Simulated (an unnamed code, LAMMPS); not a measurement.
## Structural relaxation of a frame of liquid aqueous FeCl2 from 298 K (333 atoms)

Wanted: the relaxed structure of a frame of liquid aqueous FeCl2 from 298 K (333 atoms) and its electronic structure.

Program: the unnamed code. Level of theory: Kohn-Sham DFT, PBE, PAW (set soft_2), plane waves. Results are calculated unless marked as measured.

### Step 1. Starting point

The cell holds 333 atoms: 109 O, 218 H, 2 Fe and 4 Cl. Cell: a = 14.936 Å, b = 14.936 Å, c = 14.936 Å, α = 90.0°, β = 90.0°, γ = 90.0°. 109 H2O, 2 Fe2+, 4 Cl- placed at random, at 1.1 g/cm³; overlaps pushed apart, then 10 ps at 398 K with divalent ions of Li, Roberts, Chakravorty and Merz (J. Chem. Theory Comput. 9, 2733 (2013)); Joung-Cheatham ions (J. Phys. Chem. B 112, 9020 (2008)); SPC/E water (Berendsen, Grigera and Straatsma, J. Phys. Chem. 91, 6269 (1987)). Snapshot after 20 ps at 298 K and fixed volume.

Before any run, some limits are plain. The network of contacts between molecules at the start is that of the classical potential that made the cell. The functional has no dispersion term, which matters for the binding between molecules or layers. The density was typed from a rule of thumb and may lie off the real one at this temperature. Without a Hubbard term or exact exchange, open shells on Fe are likely too delocalised. Only the Γ point is sampled, in a cell whose shortest periodic width is 15 Å.

### Step 2. How the cell was made

A classical potential makes the cell.

This step: classical MD, divalent ions of Li, Roberts, Chakravorty and Merz (J. Chem. Theory Comput. 9, 2733 (2013)); Joung-Cheatham ions (J. Phys. Chem. B 112, 9020 (2008)); SPC/E water (Berendsen, Grigera and Straatsma, J. Phys. Chem. 91, 6269 (1987)) (LAMMPS 22 Jul 2025 - Update 4).

in.lmp

```
# liquid aqueous FeCl2
units real
atom_style full
boundary p p p
bond_style harmonic
angle_style harmonic
dihedral_style opls
improper_style harmonic
special_bonds lj 0 0 0.5 coul 0 0 0.75
read_data data.lmp
neigh_modify delay 0 every 1 check yes one 4000
comm_modify cutoff 12.0
timestep 0.5
thermo_style custom step time temp pe press density
thermo_modify norm yes
# push overlapping molecules apart
pair_style soft 2.6
pair_coeff * * 0.0
variable a equal ramp(1,60)
fix ad all adapt 1 pair soft a * * v_a
velocity all create 398 587171 mom yes dist gaussian
fix lim all nve/limit 0.03
fix lan all langevin 398 398 50 587172 zero yes
thermo 1000
run 3000 post no
unfix ad
pair_style lj/cut/coul/long 9.0
pair_modify mix arithmetic tail yes
pair_coeff 1 1 0.1553 3.1660   # O
pair_coeff 2 2 0.0000 1.0000   # H
pair_coeff 3 3 0.0095 2.4126   # Fe
pair_coeff 4 4 0.0128 4.8305   # Cl
kspace_style pppm 1.0e-4
thermo 100
# [... 17 lines left out ...]
compute msd all msd com yes
thermo 5000
fix md all nvt temp 298 298 100
run 20000 post no
print "== T298: mean square displacement over the hold $(c_msd[4]:%.2f) A^2"
unfix md
uncompute msd
write_dump all custom T298.dump id type xs ys zs modify sort id
```

Started as:

```
$ lmp -in in.lmp -log none -nocite
```

Numbers of over 12 decimals in the logs are rounded to 6 here.

Output:

```text
LAMMPS (22 Jul 2025 - Update 4)
Reading data file ...
  orthogonal box = (0 0 0) to (14.9357 14.9357 14.9357)
  333 atoms
  orthogonal box = (0 0 0) to (14.9357 14.9357 14.9357)
  218 bonds
  109 angles
   Step          Time           Temp          PotEng         Press         Density
         0   0              398            0.22901922     9529.1141      1.1050005
      1000   500            419.52508      0.86967477     29749.627      1.1050005
      2000   1000           363.83801      0.83578496     45822.294      1.1050005
      3000   1500           404.46276      0.77177911     44905.741      1.1050005
[... 29 lines left out ...]
Loop on 1 MPI rank(s) for 10000 steps with 333 atoms
   Step          Time           Temp          PotEng         Press         Density
[... 4 lines left out ...]
Loop on 1 MPI rank(s) for 5000 steps with 333 atoms
   Step          Time           Temp          PotEng         Press         Density
[... 2 lines left out ...]
     25000   24000          293.86276     -7.452164       3072.8108      1.1050005
     30000   29000          287.44084     -7.4179721     -940.88382      1.1050005
     35000   34000          289.16395     -7.3853301      644.81085      1.1050005
     37000   36000          290.24914     -7.4626243      1790.1604      1.1050005
Loop on 1 MPI rank(s) for 20000 steps with 333 atoms
== T298: mean square displacement over the hold 16.45 A^2
```

The input also reads data.lmp (atoms, bonds and types; not printed here).

### Step 3. Single point at the start

A single point comes first, to see the forces before anything moves.

input.yaml

```yaml
crystal:
  lattice:
    - [14.9357, 0.0, 0.0]
    - [0.0, 14.9357, 0.0]
    - [0.0, 0.0, 14.9357]
  atoms:
    - { symbol: O, position: [0.65033, 0.76536, 0.39842] }
    - { symbol: H, position: [0.6495, 0.73271, 0.45686] }
    - { symbol: H, position: [0.67608, 0.82651, 0.40738] }
    - { symbol: O, position: [0.202, 0.25478, 0.53344] }
    - { symbol: H, position: [0.22068, 0.24303, 0.47022] }
    - { symbol: H, position: [0.14554, 0.2213, 0.54661] }
    - { symbol: O, position: [0.26073, 0.3454, 0.82701] }
    - { symbol: H, position: [0.19948, 0.32516, 0.84493] }
    - { symbol: H, position: [0.26004, 0.41142, 0.81585] }
    - { symbol: O, position: [0.59265, 0.22875, 0.8717] }
    - { symbol: H, position: [0.64952, 0.26157, 0.88481] }
    - { symbol: H, position: [0.54122, 0.26117, 0.89974] }
    - { symbol: O, position: [0.86844, 0.93765, 0.72791] }
    - { symbol: H, position: [0.82448, 0.89011, 0.71085] }
    - { symbol: H, position: [0.92541, 0.92858, 0.69394] }
    - { symbol: O, position: [0.75455, 0.20757, 0.62205] }
    - { symbol: H, position: [0.7344, 0.17335, 0.67595] }
    - { symbol: H, position: [0.70442, 0.24613, 0.60007] }
    - { symbol: O, position: [0.44087, 0.46983, 0.70624] }
    - { symbol: H, position: [0.45336, 0.52919, 0.73458] }
    - { symbol: H, position: [0.45399, 0.42096, 0.75009] }
    - { symbol: O, position: [0.46989, 0.75757, 0.37069] }
    - { symbol: H, position: [0.53532, 0.77175, 0.37165] }
    - { symbol: H, position: [0.45416, 0.72875, 0.31234] }
    - { symbol: O, position: [0.11314, 0.56863, 0.03495] }
    - { symbol: H, position: [0.10485, 0.60893, 0.98212] }
    - { symbol: H, position: [0.10363, 0.6035, 0.09131] }
    - { symbol: O, position: [0.05677, 0.49292, 0.73307] }
    - { symbol: H, position: [0.00973, 0.4458, 0.74007] }
    - { symbol: H, position: [0.09644, 0.47736, 0.68143] }
    - { symbol: O, position: [0.85367, 0.57224, 0.31948] }
    - { symbol: H, position: [0.853, 0.52534, 0.36726] }
    [... 295 atom lines left out ...]
    - { symbol: Fe, position: [0.3767, 0.8101, 0.4495], spin: 4.0 }
    - { symbol: Fe, position: [0.34929, 0.98638, 0.85363], spin: 4.0 }
    - { symbol: Cl, position: [0.30382, 0.52223, 0.31163] }
    - { symbol: Cl, position: [0.57608, 0.8575, 0.66848] }
    - { symbol: Cl, position: [0.09085, 0.94767, 0.60871] }
    - { symbol: Cl, position: [0.02921, 0.69772, 0.38296] }
magnetization:
  spin_polarized: true
kpoints:
  mp_grid: { grid: [1, 1, 1] }
hamiltonian:
  xc: pbe
scf:
  occupations: { method: fermi_dirac, width: 0.025 }
  lower_state_search: "off"
output:
  forces: true
```

Started as:

```
$ dft run input.yaml --threads 8 --pin off --max-ram 15872MiB --backend cpu --events-out ev --progress --plain --runs-dir out
```

Output:

```text
Engine: dft, x86_64-unknown-linux-gnu
Pseudopotentials: kind: paw
Pseudopotential: O, paw, valence charge 6, recommended cutoff 420 eV (normal), O.paw
Pseudopotential: H, paw, valence charge 1, recommended cutoff 420 eV (normal), H.paw
Pseudopotential: Fe, paw, valence charge 16, recommended cutoff 420 eV (normal), Fe.paw
Pseudopotential: Cl, paw, valence charge 7, recommended cutoff 420 eV (normal), Cl.paw
[... 5 lines on functional and potentials left out ...]
Crystal: 333 atoms, lattice volume = 3331.783 Å³
Basis set: ecut = 420 eV, 65117 PW (Γ), exchange–correlation on 200×200×200 points (8 copies of the dense FFT grid, shifted against one another)
Bands: 803, of which v1, the nominal top of the filled ones, is band 466 counted from 1 (465 counted from 0)
Symmetry: 1 space group operations
Space group: P1 (ITA 1), of the structure as read, at distance tolerance 1.5e-4 Å
Magnetic group: BNS 1.1 (UNI 1), of the structure as read, at distance tolerance 1.5e-4 Å
k-points: 1
[... 9 lines on functional and potentials left out ...]
Starting moments: Σ|m| = 8 μB on 2 of 333 sites
Initial wavefunctions: pseudopotential atomic-orbital guess
Functional: x = pbe(κ = 0.804, μ = 0.219515), c = pbe(β = 0.066725)
SCF iter   1: F=—  HF=-78852.524877 eV  |F-HF|=—  |Δ(HF+E_count)|=         —  Δρ=1.12e-1 (↑6.11e-2 ↓1.12e-1)  dr2=1.22e3  dr2_m=3.97e1  M=0.023 μB ∫|m|=0.587 μB  β_m=0.30  ethr=3.10e-3  ⟨swp⟩=6.0  Hψ=7479  notcnv=0  defer=429
preconditioner: auto → Kerker (q_TF=auto, 2.206 Å⁻¹)  [metal: Δε(μ)=0.022 eV  Ē_g=18.826 eV  σ=0.025 eV  W_gap=0.21  n_scr=618 (ndim 8)  ℏωp=19.2 eV  f_vac=0.148  D(μ)=45.18/eV (n_scr^D=202)]
spin=Collinear: Kerker preconditioning applied to the charge; magnetization (m = ρ↑ − ρ↓) channel mixes plain (no charge-response kernel on spin).
SCF iter   2: F=—  HF=-78681.057301 eV  |F-HF|=—  |Δ(HF+E_count)|=    1.71e2  Δρ=3.73e-2 (↑3.37e-2 ↓3.73e-2)  dr2=1.60e2  dr2_m=2.52e0  M=8.000 μB ∫|m|=8.096 μB  β_m=0.30  ethr=3.10e-3  ⟨swp⟩=4.0  Hψ=3786  notcnv=0  defer=650
preconditioner: auto → Resta (q_TF=auto, 2.206 Å⁻¹)  ε∞=2.1  [insulator: Δε(μ)=0.145 eV  Ē_g=17.893 eV  σ=0.025 eV  W_gap=0.89  n_scr=618 (ndim 8)  ℏωp=19.2 eV  f_vac=0.138  D(μ)=4.14/eV (n_scr^D=6)  ε∞_Penn≈2.1]
spin=Collinear: Resta preconditioning applied to the charge; magnetization (m = ρ↑ − ρ↓) channel mixes plain (no charge-response kernel on spin).
SCF iter   3: F=—  HF=-78664.485546 eV  |F-HF|=—  |Δ(HF+E_count)|=    1.66e1  Δρ=6.12e-2 (↑3.45e-2 ↓6.12e-2)  dr2=3.55e2  dr2_m=2.06e1  M=2.972 μB ∫|m|=3.649 μB  β_m=0.30  ethr=3.10e-3  ⟨swp⟩=3.0  Hψ=2973  notcnv=0  defer=657
SCF iter   4: F=—  HF=-78676.713170 eV  |F-HF|=—  |Δ(HF+E_count)|=    1.22e1  Δρ=6.30e-2 (↑4.65e-2 ↓6.30e-2)  dr2=4.24e2  dr2_m=2.34e1  M=2.000 μB ∫|m|=2.530 μB  β_m=0.30  ethr=3.10e-3  ⟨swp⟩=3.5  Hψ=3392  notcnv=0  defer=654
SCF iter   5: F=—  HF=-78639.492171 eV  |F-HF|=—  |Δ(HF+E_count)|=    3.72e1  Δρ=2.19e-2 (↑1.14e-2 ↓2.19e-2)  dr2=3.71e1  dr2_m=1.96e0  M=7.630 μB ∫|m|=7.790 μB  β_m=0.30  ethr=3.10e-3  ⟨swp⟩=3.0  Hψ=3284  notcnv=0  defer=658
SCF iter   6: F=—  HF=-78637.804569 eV  |F-HF|=—  |Δ(HF+E_count)|=    1.69e0  Δρ=2.51e-2 (↑4.92e-3 ↓2.51e-2)  dr2=3.32e1  dr2_m=4.80e0  M=7.835 μB ∫|m|=7.933 μB  β_m=0.30  ethr=3.10e-3  ⟨swp⟩=2.5  Hψ=2805  notcnv=0  defer=654
SCF iter   7: F=—  HF=-78638.415008 eV  |F-HF|=—  |Δ(HF+E_count)|=   6.10e-1  Δρ=2.58e-2 (↑1.01e-2 ↓2.58e-2)  dr2=6.11e1  dr2_m=2.99e0  M=6.434 μB ∫|m|=6.610 μB  β_m=0.30  ethr=3.10e-3  ⟨swp⟩=2.0  Hψ=1880  notcnv=0  defer=654
SCF iter   8: F=—  HF=-78637.298175 eV  |F-HF|=—  |Δ(HF+E_count)|=    1.12e0  Δρ=1.93e-2 (↑4.21e-3 ↓1.93e-2)  dr2=1.41e1  dr2_m=3.73e0  M=9.015 μB ∫|m|=9.102 μB  β_m=0.30  ethr=3.10e-3  ⟨swp⟩=2.5  Hψ=2147  notcnv=0  defer=655
Mixer restart at iter 8: flushing history
spin-set hold released at iteration 8 (the charge has settled, or the pull on large starting moments outlasts its swing): the magnetisation degrees of freedom join the quasi-Newton model from the next iteration; the mixer history was flushed
SCF iter   9: F=—  HF=-78643.007210 eV  |F-HF|=—  |Δ(HF+E_count)|=    5.71e0  Δρ=4.29e-2 (↑2.43e-2 ↓4.29e-2)  dr2=1.80e2  dr2_m=1.01e1  M=4.031 μB ∫|m|=4.572 μB  β_m=0.12  ethr=1.51e-3  ⟨swp⟩=2.5  Hψ=2801  notcnv=0  defer=654  recentre
[...]
SCF iter  26: F=—  HF=-78637.091628 eV  |F-HF|=—  |Δ(HF+E_count)|=   7.90e-4  Δρ=4.82e-4 (↑3.67e-5 ↓4.82e-4)  dr2=1.18e-2  dr2_m=1.59e-3  M=8.027 μB ∫|m|=8.151 μB  β_m=0.63  ethr=9.69e-7  ⟨swp⟩=2.5  Hψ=1890  notcnv=0  defer=655
SCF iter  27: F=—  HF=-78637.091286 eV  |F-HF|=—  |Δ(HF+E_count)|=   3.42e-4  Δρ=2.45e-4 (↑2.81e-5 ↓2.45e-4)  dr2=3.07e-3  dr2_m=4.02e-4  M=8.026 μB ∫|m|=8.150 μB  β_m=0.66  ethr=9.69e-7  ⟨swp⟩=2.0  Hψ=1410  notcnv=0  defer=655
SCF iter  28: F=—  HF=-78637.091201 eV  |F-HF|=—  |Δ(HF+E_count)|=   8.52e-5  Δρ=4.92e-5 (↑1.01e-5 ↓4.92e-5)  dr2=1.03e-4  dr2_m=1.96e-5  M=8.024 μB ∫|m|=8.148 μB  β_m=0.59  ethr=3.29e-7  ⟨swp⟩=2.0  Hψ=1657  notcnv=0  defer=655
SCF iter  29: F=—  HF=-78637.091242 eV  |F-HF|=—  |Δ(HF+E_count)|=   4.09e-5  Δρ=5.36e-5 (↑3.78e-6 ↓5.36e-5)  dr2=1.36e-4  dr2_m=2.03e-5  M=8.025 μB ∫|m|=8.148 μB  β_m=0.59  ethr=1.11e-8  ⟨swp⟩=2.5  Hψ=1884  notcnv=0  defer=655
SCF iter  30: F=—  HF=-78637.091196 eV  |F-HF|=—  |Δ(HF+E_count)|=   4.61e-5  Δρ=1.36e-5 (↑1.44e-6 ↓1.36e-5)  dr2=8.15e-6  dr2_m=1.32e-6  M=8.025 μB ∫|m|=8.148 μB  β_m=0.73  ethr=1.11e-8  ⟨swp⟩=2.0  Hψ=1877  notcnv=0  defer=655
SCF iter  31: F=—  HF=-78637.086232 eV  |F-HF|=—  |Δ(HF+E_count)|=   4.96e-3  Δρ=7.78e-6 (↑2.51e-6 ↓7.78e-6)  dr2=3.14e-6  dr2_m=3.22e-7  M=8.024 μB ∫|m|=8.147 μB  β_m=0.62  ethr=8.74e-10  ⟨swp⟩=2.5  Hψ=2117  notcnv=0  defer=655
SCF iter  32: F=—  HF=-78637.086232 eV  |F-HF|=—  |Δ(HF+E_count)|=   1.79e-7  Δρ=1.28e-5 (↑5.66e-7 ↓1.28e-5)  dr2=7.61e-6  dr2_m=1.24e-6  M=8.024 μB ∫|m|=8.148 μB  β_m=0.57  ethr=3.36e-10  ⟨swp⟩=2.5  Hψ=1885  notcnv=0  defer=655  recentre
SCF iter  33: F=—  HF=-78637.086232 eV  |F-HF|=—  |Δ(HF+E_count)|=   1.20e-7  Δρ=4.97e-6 (↑1.86e-6 ↓4.97e-6)  dr2=1.36e-6  dr2_m=1.28e-7  M=8.024 μB ∫|m|=8.148 μB  β_m=0.30  ethr=3.36e-10  ⟨swp⟩=2.5  Hψ=1884  notcnv=0  defer=655
SCF iter  34: F=—  HF=-78637.086232 eV  |F-HF|=—  |Δ(HF+E_count)|=   5.67e-8  Δρ=3.11e-6 (↑4.79e-7 ↓3.11e-6)  dr2=4.57e-7  dr2_m=7.08e-8  M=8.024 μB ∫|m|=8.148 μB  β_m=0.53  ethr=1.45e-10  ⟨swp⟩=2.5  Hψ=1885  notcnv=0  defer=655
SCF iter  35: F=-78637.086232 eV  HF=-78637.086232 eV  |F-HF|=5.72e-8  |Δ(HF+E_count)|=   8.24e-9  Δρ=1.23e-6 (↑1.29e-7 ↓1.23e-6)  dr2=6.75e-8  dr2_m=1.12e-8  M=8.024 μB ∫|m|=8.148 μB  ethr=1.07e-11  ⟨swp⟩=2.0  Hψ=4188  notcnv=0
SCF 1 converged in 35 iterations: F = -78637.086232 eV  dr2 = 6.75e-8
  greatest PAW one-centre occupation: 1.006 electrons in one spin orbital (limit 2), on the Fe atom at site 327 (counted from 0), in its partial waves of l = 1
SCF converged after 35 iterations
Magnetization: 8.0242 μB (470.0121 up, 461.9879 down)
Absolute magnetization: 8.1480 μB (∫|ρ↑−ρ↓|, with the PAW one-centre terms)
Spin contamination: 0.0322 ħ² per cell (⟨S²⟩ above its minimum at these occupations)
Per-site moments (μB) at R_I (Å): [(0.0004636, 0.412461), (-3.6977431337036517e-6, 0.412461), (1.8198953120180807e-5, 0.412494), (5.529544052402137e-7, 0.412468), (-6.935432916886277e-7, [...]
Free energy (F): -78637.086232 eV
Harris-Foulkes:  -78637.086232 eV  (|F-HF|=5.72e-8)
Internal energy: -78637.072124 eV  (E = F + TS)
E sigma→0 (E₀):  -78637.079178 eV
Entropy (-TS):   -0.014108 eV (-0.042 meV/atom)
Fermi energy:    1.998907 eV
--- Per-component energies (eV) ---
  E_band       = -9327.598452
  E_kinetic    = 23341.629717
  E_local      = -84205.329433  (includes V_loc(G=0)·N_el)
  E_nonlocal   = 6190.829279
  E_hartree    = 31737.957065
  E_xc         = -10548.046826
  E_vxc        = -13423.225628  (∫ρ·V_xc dr)
  E_paw        = -22788.689320  (= ΣΔE_a)
  E_vpaw       = -4707.434701  (= ΣTr[D̂ρ^β])
  E_aug_tail   = 0.022664  (compensation charges beyond the density's cutoff)
  E_ewald      = -22365.445269
  E_smearing   = -0.014108  (= −TS)
  E_closure    = -0.000000  (closes the sum)
  Σ components = -78637.086232   (vs F -78637.086232, Δ=0.00e0)
--- Forces (eV/Å), atoms counted from 1 ---
  atom   1  O      0.08257415     0.89083429     0.59706648
  atom   2  H     -0.17543694     0.40298997    -0.55651670
  atom   3  H     -0.17812469    -0.56603395     0.10547200
  atom   4  O     -0.12579514     0.18008826    -0.66399391
  atom   5  H     -0.14413056     0.31034862     0.85030225
  atom   6  H      0.31953414    -0.13951558    -0.32775966
  atom   7  O      0.38061299     0.40629899    -0.41788297
  atom   8  H      0.29897251     0.00778393    -0.03110306
  atom   9  H     -0.21759424    -0.72026867     0.55205594
  atom  10  O     -0.34918123    -0.31925294    -0.23823074
  atom  11  H     -0.83972214    -0.04975827     0.41975164
  atom  12  H      0.65599608     0.04932392    -0.43124918
  atom  13  O      0.44540366    -0.49333220    -0.69956034
  atom  14  H      1.01755904     0.80744818    -0.03581684
[...]
atom 332  Cl    -0.31952454     0.13636108    -0.25617860
  atom 333  Cl    -0.05650965    -0.31609034    -0.12364256
  max |Σ_I F_I| component: 2.77e-5 eV/Å
```

Wall time 4.3 min (8 threads of Intel Xeon at 2.70GHz, shared host); peak memory 10 GiB; 32 min of CPU time.

Reading the cycles: dr2 is the Hartree energy of the density residual (eV), the measure of convergence; HF is the Harris–Foulkes estimate of the energy, which meets the free energy F at convergence.

Read from the output:

```yaml
free_energy: -78637.0862 eV
free_energy_per_atom: -236.1474 eV/atom
scf_cycles: 35
r_m_s_force_component: 0.5251 eV/Å
longest_force: 1.918 eV/Å
fermi_energy: 1.999 eV
total_moment: 8.024 μB
absolute_moment: 8.148 μB
```

The r.m.s. force component of 0.53 eV/Å sets the starting point.

Neighbours are counted within 1.21 Å (H-O), 2.52 Å (O-Fe).

Length of the force by element and coordination:

| element | coordination | atoms | mean length of the force (eV/Å) | spread | least | most |
| --- | --- | --- | --- | --- | --- | --- |
| Cl | all | 4 | 0.417 | 0.183 | 0.196 | 0.698 |
| Fe | all | 2 | 0.565 | 0.184 | 0.381 | 0.749 |
| H | all | 218 | 0.885 | 0.297 | 0.073 | 1.58 |
| O | all | 109 | 0.791 | 0.381 | 0.163 | 1.92 |
| O | 2 | 97 | 0.706 | 0.284 | 0.163 | 1.50 |
| O | 3 | 12 | 1.48 | 0.370 | 0.86 | 1.92 |

[end of part 1 of 3]

[Logs are printed without paths, hosts, clocks, repeated set-up lines and the standing remarks that a program may print on its own settings, such as how far it seeks lower states.]

[Hosts, paths, dates, database ids (printed as entryN), source tags and the programs' standing remarks are cut or masked in the printed files.]
